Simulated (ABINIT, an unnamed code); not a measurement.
# A GW chain in ABINIT: KF (Pm-3m), part 2 of 3

How does a plane-wave GW calculation on KF (Pm-3m) run from the first input to the gap?

ABINIT 10.8.3.22 (patched build); LDA and many-body steps on it, plane waves. Known limits of the many-body steps: not at the basis limit; coarse k mesh.

So far. Step 2 (Ground state): The gap is indirect, with the least direct gap 0.05 eV higher.

**3. Bands along the symmetry lines**

Level of this step: DFT, LDA, plane waves, norm-conserving pseudopotentials (ABINIT).

The cheap functional maps the bands first; the places of the edges decide which points the dearer methods must see.

The input, run.abi:

```
acell 3*1.0 Angstrom
rprim 
  3.258955000000 0.000000000000 0.000000000000
  0.000000000000 3.258955000000 0.000000000000
  0.000000000000 0.000000000000 3.258955000000
ntypat 2
znucl 19 9
natom 2
typat 1 2
xred 
  0.000000000000 0.000000000000 0.000000000000
  0.500000000000 0.500000000000 0.500000000000
pp_dirpath "pseudos"
pseudos "K.upf, F.upf"
ecut 36
iscf -2
irdden 1
kptopt 0
nkpt 50
kpt 
  0.00000000 0.00000000 0.00000000
  0.00000000 0.06250000 0.00000000
  0.00000000 0.12500000 0.00000000
  0.00000000 0.18750000 0.00000000
  0.00000000 0.25000000 0.00000000
  0.00000000 0.31250000 0.00000000
  0.00000000 0.37500000 0.00000000
  0.00000000 0.43750000 0.00000000
  0.00000000 0.50000000 0.00000000
  0.06250000 0.50000000 0.00000000
  0.12500000 0.50000000 0.00000000
  0.18750000 0.50000000 0.00000000
  0.25000000 0.50000000 0.00000000
  0.31250000 0.50000000 0.00000000
  0.37500000 0.50000000 0.00000000
  0.43750000 0.50000000 0.00000000
  0.50000000 0.50000000 0.00000000
  0.43750000 0.43750000 0.00000000
  0.37500000 0.37500000 0.00000000
  0.31250000 0.31250000 0.00000000
  0.25000000 0.25000000 0.00000000
  0.18750000 0.18750000 0.00000000
  0.12500000 0.12500000 0.00000000
  0.06250000 0.06250000 0.00000000
  0.00000000 0.00000000 0.00000000
  0.06250000 0.06250000 0.06250000
  0.12500000 0.12500000 0.12500000
  0.18750000 0.18750000 0.18750000
  0.25000000 0.25000000 0.25000000
  0.31250000 0.31250000 0.31250000
  0.37500000 0.37500000 0.37500000
  0.43750000 0.43750000 0.43750000
  0.50000000 0.50000000 0.50000000
  0.43750000 0.50000000 0.43750000
  0.37500000 0.50000000 0.37500000
  0.31250000 0.50000000 0.31250000
  0.25000000 0.50000000 0.25000000
  0.18750000 0.50000000 0.18750000
  0.12500000 0.50000000 0.12500000
  0.06250000 0.50000000 0.06250000
  0.00000000 0.50000000 0.00000000
  0.50000000 0.50000000 0.50000000
  0.50000000 0.50000000 0.43750000
  0.50000000 0.50000000 0.37500000
  0.50000000 0.50000000 0.31250000
  0.50000000 0.50000000 0.25000000
  0.50000000 0.50000000 0.18750000
  0.50000000 0.50000000 0.12500000
  0.50000000 0.50000000 0.06250000
  0.50000000 0.50000000 0.00000000
istwfk *1
nband 15
nbdbuf 2
tolwfr 1e-08
nstep 40
prtwf 0
prtvol 0
indata_prefix "in"
outdata_prefix "out"
tmpdata_prefix "tmp"
```

Run with:

```sh
$ abinit run.abi > log
```

Numbers of over 12 decimals in the logs are rounded to 6 here.

What it wrote:

```text
.Version 10.8.3.22 of ABINIT. v10.8.2 released Aug 2026.

 Symmetries : space group Pm -3 m (#221); Bravais cP (primitive cubic)
[... echo of the input left out ...]
== DATASET  1 ==================================================================
-   mpi_nproc: 1, omp_nthreads: -1 (-1 if OMP is not activated)

--- !DatasetInfo
iteration_state: {dtset: 1, }
dimensions: {natom: 2, nkpt: 50, mband: 15, nsppol: 1, nspinor: 1, nspden: 1, mpw: 2469, }
cutoff_energies: {ecut:  36.0, pawecutdg:  -1.0, }
electrons: {nelect:   1.60000000E+01, charge:   0.00000000E+00, occopt:   1.00000000E+00, tsmear:   1.00000000E-02, }

 Real(R)+Recip(G) space primitive vectors, cartesian coordinates (Bohr,Bohr^-1):
 R(1)=  6.1585324  0.0000000  0.0000000  G(1)=  0.1623763  0.0000000  0.0000000
 R(2)=  0.0000000  6.1585324  0.0000000  G(2)=  0.0000000  0.1623763  0.0000000
 R(3)=  0.0000000  0.0000000  6.1585324  G(3)=  0.0000000  0.0000000  0.1623763
 Unit cell volume ucvol=  2.3357787E+02 bohr^3
 Angles (23,13,12)=  9.00000000E+01  9.00000000E+01  9.00000000E+01 degrees

 getcut: wavevector=  0.0000  0.0000  0.0000  ngfft=  36  36  36
         ecut(hartree)=     36.000   => boxcut(ratio)=   2.16426

--- Pseudopotential description ------------------------------------------------
- K Generated using ONCVPSP code by D. R. Hamann
- 19.00000   9.00000  180309                  znucl, zion, pspdat
12 -1012 2 -1 2170                            pspcod,pspxc,lmax,lloc,mmax
     nproj     2     2     2
  pspatm : epsatm=    8.21740868
         --- l  ekb(1:nproj) -->
             0   10.940065    0.829722
             1    4.437415    0.568178
             2   -3.386874   -1.066382
 pspatm: atomic psp has been read  and splines computed

- F Generated using ONCVPSP code by D. R. Hamann
-  9.00000   7.00000  201202                  znucl, zion, pspdat
12 -1012 2 -1 824                             pspcod,pspxc,lmax,lloc,mmax
     nproj     2     2     1
  pspatm : epsatm=    4.94580260
         --- l  ekb(1:nproj) -->
[...]
2   -2.364936
 pspatm: atomic psp has been read  and splines computed

--------------------------------------------------------------------------------

================================================================================
 prteigrs : about to open file out_EIG
 Non-SCF case, kpt    1 (  0.00000  0.00000  0.00000), residuals and eigenvalues=
  3.00E-09  3.39E-09  3.11E-09  5.07E-09  6.63E-09  3.56E-09  3.82E-09  8.62E-09
  8.69E-09  3.30E-09  8.30E-09  5.03E-09  5.12E-09  3.55E-09  1.34E-04
 -9.4696E-01 -6.4940E-01 -3.2977E-01 -3.2977E-01 -3.2977E-01  2.6363E-02
  2.6363E-02  2.6363E-02  2.4640E-01  3.2642E-01  3.2642E-01  5.3178E-01
[...]
Non-SCF case, kpt    2 (  0.00000  0.06250  0.00000), residuals and eigenvalues=
  5.17E-09  4.69E-09  4.66E-09  2.40E-09  3.44E-09  7.17E-09  2.98E-09  4.47E-09
[...]
5.23E-09  6.18E-09  1.72E-09  3.30E-09  5.07E-09  7.80E-09  5.59E-09  5.64E-09
  7.75E-09  4.18E-09  3.50E-09  3.08E-09  3.11E-09  7.01E-09  2.73E-04
[...]
Non-SCF case, kpt   49 (  0.50000  0.50000  0.06250), residuals and eigenvalues=
[...]
Non-SCF case, kpt   50 (  0.50000  0.50000  0.00000), residuals and eigenvalues=
[...]
-9.3794E-01 -6.4594E-01 -3.5989E-01 -3.5989E-01 -3.2227E-01  5.3615E-03
  5.3615E-03  2.8224E-02  3.3296E-01  3.5008E-01  4.6014E-01  4.6014E-01
[...]
--- !ResultsGS
iteration_state: {dtset: 1, }
comment   : Summary of ground state results
lattice_vectors:
- [  6.1585324,   0.0000000,   0.0000000, ]
- [  0.0000000,   6.1585324,   0.0000000, ]
- [  0.0000000,   0.0000000,   6.1585324, ]
lattice_lengths: [   6.15853,    6.15853,    6.15853, ]
lattice_angles: [ 90.000,  90.000,  90.000, ] # degrees, (23, 13, 12)
lattice_volume:   2.3357787E+02
convergence: {deltae:  0.000E+00, res2:  0.000E+00, residm:  9.968E-09, diffor:  0.000E+00, }
etotal    :  -5.46080978E+01
entropy   :   0.00000000E+00
fermie    :   2.82244235E-02
cartesian_stress_tensor: null
pressure_GPa: null
xred      :
- [  0.0000E+00,   0.0000E+00,   0.0000E+00,  K]
- [  5.0000E-01,   5.0000E-01,   5.0000E-01,  F]
cartesian_forces: null
force_length_stats: {min: null, max: null, mean: null, }

 Integrated electronic density in atomic spheres:
 ------------------------------------------------
 Atom  Sphere_radius  Integrated_density
[...]
================================================================================

 ----iterations are completed or convergence reached----

 Mean square residual over all n,k,spin=   51.771E-10; max=  99.685E-10
 reduced coordinates (array xred) for    2 atoms
       0.000000000000      0.000000000000      0.000000000000
       0.500000000000      0.500000000000      0.500000000000

 cartesian coordinates (angstrom) at end:
    1      0.000000     0.000000     0.000000
    2      1.629477     1.629477     1.629477
 length scales=  1.889726125908  1.889726125908  1.889726125908 bohr
              =  1.000000000000  1.000000000000  1.000000000000 angstroms
 prteigrs : about to open file out_EIG
 Eigenvalues (hartree) for nkpt=  50  k points:
 kpt#   1, nband= 15, wtk=  1.00000, kpt=  0.0000  0.0000  0.0000 (reduced coord)
[...]
kpt#   2, nband= 15, wtk=  1.00000, kpt=  0.0000  0.0625  0.0000 (reduced coord)
[...]
kpt#   3, nband= 15, wtk=  1.00000, kpt=  0.0000  0.1250  0.0000 (reduced coord)
[...]
kpt#  49, nband= 15, wtk=  1.00000, kpt=  0.5000  0.5000  0.0625 (reduced coord)
  -0.93780   -0.64583   -0.35960   -0.35960   -0.32349    0.00475    0.00475    0.02648
   0.33582    0.35494    0.45649    0.45649    0.53997    0.53997    0.58572
 kpt#  50, nband= 15, wtk=  1.00000, kpt=  0.5000  0.5000  0.0000 (reduced coord)
  -0.93794   -0.64594   -0.35989   -0.35989   -0.32227    0.00536    0.00536    0.02822
   0.33296    0.35008    0.46014    0.46014    0.53702    0.53702    0.58551

== END DATASET(S) ==============================================================
================================================================================

 -outvars: echo values of variables after computation  --------
            nband          15
             nkpt          50
          spgroup         221
 [... the other variables as echoed above ...]

 Calculation completed.
```

Numbers from this step:

```
gap                        : 5.937 eV
k of the valence top       : 0.5, 0.5, 0
k of the conduction bottom : 0, 0, 0
least direct gap           : 5.988 eV
```

The gap is 5.937 eV, as in the run before at this level.

The electronic bands at the labelled points (eV, zero at the top of the highest filled band; v1 is the highest filled band, c1 the lowest empty one):

```
    point      v4     v3     v2     v1     c1     c2     c3     c4
        Γ   -9.74  -0.05  -0.05  -0.05   5.94   8.11   8.11  13.70
  halfway   -9.68  -0.72  -0.11  -0.11   7.39   8.57   9.35  12.91
        X   -9.62  -1.27  -0.17  -0.17   9.11   9.15  10.56  12.30
  halfway   -9.58  -0.93  -0.41  -0.08   8.96   9.24  10.84  12.03
        M   -9.54  -0.62  -0.62   0.00   8.29   8.76  11.75  11.75
  halfway   -9.63  -0.72  -0.38  -0.10   8.16   9.20  10.24  11.93
        Γ   -9.74  -0.05  -0.05  -0.05   5.94   8.11   8.11  13.70
  halfway  -10.05  -0.53  -0.50  -0.50   9.14  10.44  10.44  11.66
        R  -10.35  -1.07  -1.07  -1.07  10.28  10.28  10.28  14.77
  halfway  -10.00  -0.87  -0.63  -0.34   9.54  10.76  10.82  10.84
        X   -9.62  -1.27  -0.17  -0.17   9.11   9.15  10.56  12.30
jump to R  -10.35  -1.07  -1.07  -1.07  10.28  10.28  10.28  14.77
  halfway   -9.96  -0.84  -0.84  -0.58   9.29  10.72  10.84  10.84
        M   -9.54  -0.62  -0.62   0.00   8.29   8.76  11.75  11.75
```

The electronic bands as a text plot (rows in eV, shown from -8.0 to 11.6 only):

```
   11.2 |           +      +              +       ++++       +++
   10.4 |     ++++++        ++          ++ +++++++++++  ++++++
    9.6 |   ++   ++++      ++++       ++  +++    ++++++++   ++++
    8.7 | ++++++++++++++++++  ++     +  ++               +    +++
    7.9 |++  +         +    ++  +++++ ++
    7.1 |  ++                 ++     +
    6.3 |++                     +++++
    5.5 |
    4.7 |
    3.8 |
    3.0 |
    2.2 |
    1.4 |
    0.6 |
   -0.2 |**********************************       ********   ****
   -1.1 |   **********  ******            **********************
   -1.9 |
   -2.7 |
   -3.5 |
   -4.3 |
   -5.1 |
   -6.0 |
   -6.8 |
   -7.6 |
         Γ      X      M          Γ            R        X|R     M
```

**4. Empty states on the mesh, 4×4×4 mesh, 35 bands**

The sums over transitions need many empty states on a uniform mesh; this step solves for them.

The input, run.abi:

```
acell 3*1.0 Angstrom
rprim 
  3.258955000000 0.000000000000 0.000000000000
  0.000000000000 3.258955000000 0.000000000000
  0.000000000000 0.000000000000 3.258955000000
ntypat 2
znucl 19 9
natom 2
typat 1 2
xred 
  0.000000000000 0.000000000000 0.000000000000
  0.500000000000 0.500000000000 0.500000000000
pp_dirpath "pseudos"
pseudos "K.upf, F.upf"
ecut 36
ngkpt 4 4 4
nshiftk 1
shiftk 0 0 0
kptopt 1
chksymbreak 0
iscf -2
irdden 1
istwfk *1
nband 35
nbdbuf 4
tolwfr 1e-09
nstep 60
prtvol 0
indata_prefix "in"
outdata_prefix "out"
tmpdata_prefix "tmp"
```

Run with:

```sh
$ abinit run.abi > log
```

What it wrote:

```text
.Version 10.8.3.22 of ABINIT. v10.8.2 released Aug 2026.

 Symmetries : space group Pm -3 m (#221); Bravais cP (primitive cubic)
[... echo of the input left out ...]
== DATASET  1 ==================================================================
-   mpi_nproc: 1, omp_nthreads: -1 (-1 if OMP is not activated)

--- !DatasetInfo
iteration_state: {dtset: 1, }
dimensions: {natom: 2, nkpt: 10, mband: 35, nsppol: 1, nspinor: 1, nspden: 1, mpw: 2469, }
cutoff_energies: {ecut:  36.0, pawecutdg:  -1.0, }
electrons: {nelect:   1.60000000E+01, charge:   0.00000000E+00, occopt:   1.00000000E+00, tsmear:   1.00000000E-02, }

 Real(R)+Recip(G) space primitive vectors, cartesian coordinates (Bohr,Bohr^-1):
 R(1)=  6.1585324  0.0000000  0.0000000  G(1)=  0.1623763  0.0000000  0.0000000
 R(2)=  0.0000000  6.1585324  0.0000000  G(2)=  0.0000000  0.1623763  0.0000000
 R(3)=  0.0000000  0.0000000  6.1585324  G(3)=  0.0000000  0.0000000  0.1623763
 Unit cell volume ucvol=  2.3357787E+02 bohr^3
 Angles (23,13,12)=  9.00000000E+01  9.00000000E+01  9.00000000E+01 degrees

 getcut: wavevector=  0.0000  0.0000  0.0000  ngfft=  36  36  36
         ecut(hartree)=     36.000   => boxcut(ratio)=   2.16426

--- Pseudopotential description ------------------------------------------------
- K Generated using ONCVPSP code by D. R. Hamann
- 19.00000   9.00000  180309                  znucl, zion, pspdat
12 -1012 2 -1 2170                            pspcod,pspxc,lmax,lloc,mmax
     nproj     2     2     2
  pspatm : epsatm=    8.21740868
         --- l  ekb(1:nproj) -->
             0   10.940065    0.829722
             1    4.437415    0.568178
             2   -3.386874   -1.066382
 pspatm: atomic psp has been read  and splines computed

- F Generated using ONCVPSP code by D. R. Hamann
-  9.00000   7.00000  201202                  znucl, zion, pspdat
12 -1012 2 -1 824                             pspcod,pspxc,lmax,lloc,mmax
     nproj     2     2     1
  pspatm : epsatm=    4.94580260
         --- l  ekb(1:nproj) -->
[...]
2   -2.364936
 pspatm: atomic psp has been read  and splines computed

--------------------------------------------------------------------------------

================================================================================
 prteigrs : about to open file out_EIG
 Non-SCF case, kpt    1 (  0.00000  0.00000  0.00000), residuals and eigenvalues=
  1.55E-10  1.24E-10  2.60E-10  5.03E-10  7.95E-10  2.02E-10  2.28E-10  4.37E-10
  7.18E-11  1.46E-10  1.59E-10  1.16E-10  3.14E-10  3.75E-10  1.12E-10  1.52E-10
  5.00E-10  1.50E-10  2.21E-10  7.06E-11  2.18E-10  3.47E-10  4.89E-10  1.72E-10
[...]
-9.4696E-01 -6.4940E-01 -3.2977E-01 -3.2977E-01 -3.2977E-01  2.6363E-02
  2.6363E-02  2.6363E-02  2.4640E-01  3.2642E-01  3.2642E-01  5.3178E-01
  5.3178E-01  5.3178E-01  7.7859E-01  7.7859E-01  7.7859E-01  8.0516E-01
  8.0516E-01  9.7186E-01  9.7186E-01  9.7186E-01  1.1615E+00  1.1625E+00
  1.1625E+00  1.1625E+00  1.2272E+00  1.2272E+00  1.3781E+00  1.4752E+00
  1.4752E+00  1.4752E+00  1.7186E+00  1.7188E+00  1.7189E+00
 prteigrs : prtvol=0 or 1, do not print more k-points.

--- !ResultsGS
iteration_state: {dtset: 1, }
comment   : Summary of ground state results
lattice_vectors:
- [  6.1585324,   0.0000000,   0.0000000, ]
- [  0.0000000,   6.1585324,   0.0000000, ]
- [  0.0000000,   0.0000000,   6.1585324, ]
lattice_lengths: [   6.15853,    6.15853,    6.15853, ]
lattice_angles: [ 90.000,  90.000,  90.000, ] # degrees, (23, 13, 12)
lattice_volume:   2.3357787E+02
convergence: {deltae:  0.000E+00, res2:  0.000E+00, residm:  9.741E-10, diffor:  0.000E+00, }
etotal    :  -5.46080978E+01
entropy   :   0.00000000E+00
fermie    :   2.82244235E-02
cartesian_stress_tensor: null
pressure_GPa: null
xred      :
- [  0.0000E+00,   0.0000E+00,   0.0000E+00,  K]
- [  5.0000E-01,   5.0000E-01,   5.0000E-01,  F]
cartesian_forces: null
force_length_stats: {min: null, max: null, mean: null, }

 Integrated electronic density in atomic spheres:
 ------------------------------------------------
 Atom  Sphere_radius  Integrated_density
[...]
================================================================================

 ----iterations are completed or convergence reached----

 Mean square residual over all n,k,spin=   41.229E-11; max=  97.412E-11
 reduced coordinates (array xred) for    2 atoms
[...]
0.500000000000      0.500000000000      0.500000000000

 cartesian coordinates (angstrom) at end:
    1      0.000000     0.000000     0.000000
    2      1.629477     1.629477     1.629477
 length scales=  1.889726125908  1.889726125908  1.889726125908 bohr
              =  1.000000000000  1.000000000000  1.000000000000 angstroms
 prteigrs : about to open file out_EIG
 Eigenvalues (hartree) for nkpt=  10  k points:
 kpt#   1, nband= 35, wtk=  0.01563, kpt=  0.0000  0.0000  0.0000 (reduced coord)
[...]
0.77859    0.80516    0.80516    0.97186    0.97186    0.97186    1.16148    1.16254
   1.16254    1.16254    1.22717    1.22717    1.37807    1.47519    1.47519    1.47519
   1.71863    1.71880    1.71888
 prteigrs : prtvol=0 or 1, do not print more k-points.

== END DATASET(S) ==============================================================
================================================================================

 -outvars: echo values of variables after computation  --------
            nband          35
             nkpt          10
          spgroup         221
 [... the other variables as echoed above ...]

 Calculation completed.
```

Numbers from this step:

```yaml
gap: 5.937 eV
k_of_the_valence_top: 0.5, 0.5, 0
k_of_the_conduction_bottom: 0, 0, 0
least_direct_gap: 5.988 eV
k_points_computed: 10
lowest_point_of_the_top_converged_band_above_the_valence_top: 36.89 eV
```

On this mesh the gap is 5.937 eV.

**5. Screening, 4×4×4 mesh, 31 bands, screening to 98 eV**

The RPA dielectric matrix is built and inverted for each q.

This step: RPA screening on LDA, plane waves, norm-conserving pseudopotentials.

run.abi: that of step 4 with these lines changed.

```diff
@@ -20,10 +20,11 @@
 chksymbreak 0
-iscf -2
-irdden 1
 istwfk *1
-nband 35
-nbdbuf 4
-tolwfr 1e-09
-nstep 60
-prtvol 0
+occopt 1
+irdwfk 1
+optdriver 3
+nband 31
+ecuteps 3.6
+inclvkb 2
+awtr 1
+symchi 1
 indata_prefix "in"
```

Run with:

```sh
$ abinit run.abi > log
```

What it wrote:

```text
.Version 10.8.3.22 of ABINIT. v10.8.2 released Aug 2026.

 Symmetries : space group Pm -3 m (#221); Bravais cP (primitive cubic)
[... echo of the input left out ...]
== DATASET  1 ==================================================================
-   mpi_nproc: 1, omp_nthreads: -1 (-1 if OMP is not activated)

--- !DatasetInfo
iteration_state: {dtset: 1, }
dimensions: {natom: 2, nkpt: 10, mband: 31, nsppol: 1, nspinor: 1, nspden: 1, mpw: 2469, }
cutoff_energies: {ecut:  36.0, pawecutdg:  -1.0, }
electrons: {nelect:   1.60000000E+01, charge:   0.00000000E+00, occopt:   1.00000000E+00, tsmear:   1.00000000E-02, }

 SCREENING: Calculation of the susceptibility and dielectric matrices

 Based on a program developped by R.W. Godby, V. Olevano, G. Onida, and L. Reining.
 Incorporated in ABINIT by V. Olevano, G.-M. Rignanese, and M. Torrent.
.Using double precision arithmetic ; gwpc =  8

[... cell and pseudopotentials left out ...]
--------------------------------------------------------------------------------

 ==== K-mesh for the wavefunctions ====
 Number of points in the irreducible wedge :    10
[... list of points left out ...]
 Together with 48 symmetry operations and time-reversal symmetry
 yields    64 points in the full Brillouin Zone.

 ==== Q-mesh for the screening function ====
 Number of points in the irreducible wedge :    10
[... list of points left out ...]
 Together with 48 symmetry operations and time-reversal symmetry
 yields    64 points in the full Brillouin Zone.

 setmesh: FFT mesh size selected  =    24x   24x   24
          total number of points  =        13824

 vcoul_init : cutoff-mode = AUXILIARY_FUNCTION
 q-points for optical limit:   1
     1)      0.000010    0.000020    0.000030

- screening: taking advantage of time-reversal symmetry
- Maximum band index for partially occupied states nbvw = 8
- Remaining bands to be divided among processors   nbcw = 23
- Number of bands treated by each node ~23

 Number of electrons calculated from density =   16.0000; Expected =   16.0000
 average of density, n =  0.068500
 r_s =    1.5161
 omega_plasma =   25.2464 [eV]

 calculating chi0 at frequencies [eV] :
  1    0.000000E+00    0.000000E+00
  2    0.000000E+00    2.524642E+01

--------------------------------------------------------------------------------
  q-point number  1        q = ( 0.000000, 0.000000, 0.000000) [r.l.u.]
--------------------------------------------------------------------------------
[... chi0 elements left out ...]
 For q-point:  0.000010 0.000020 0.000030
  dielectric constant =   2.0929
  dielectric constant without local fields =   2.2870

  Average fulfillment of the sum rule on Im[epsilon] for q-point    1 :     35.18  [%]
[... wings left out ...]
  q-point number  2        q = ( 0.250000, 0.000000, 0.000000) [r.l.u.]
--------------------------------------------------------------------------------
[... chi0 elements left out ...]
  Average fulfillment of the sum rule on Im[epsilon] for q-point    2 :     54.19  [%]

 [... 8 further q-points ...]
```

Numbers from this step:

```
ε∞ with local fields, on this mesh, along the program's q direction : 2.093
the same without local fields                                       : 2.287
plasma frequency                                                    : 25.25 eV
plane waves in the screening matrix                                 : 81
```

Local fields lower ε∞ by 8 %. On a Γ-centred mesh this coarse the value itself is usually too large, while a short band sum pulls it down.

[end of part 2 of 3]

[Paths, hosts, dates, memory and timing lines, banners, echoed tables and standing remarks are left out of the program output.]

[Logs are printed without paths, hosts, clocks, repeated set-up lines and the standing remarks that a program may print on its own settings, such as how far it seeks lower states.]

[Runs of the session that timed out or met a known fault of the program may be left out.]

[Hosts, paths, dates, database ids (printed as entryN), source tags and the programs' standing remarks are cut or masked in the printed files.]

[G0W0 gaps are taken among the corrected bands and points alone; a level outside them can change the order at an edge.]

[Where the unnamed code stands beside ABINIT at settings called matched, ABINIT's density can come from a denser mesh and the files from another edition; pairs whose starting gaps differed by over 0.03 eV were left out, so agreement reads better than it is.]
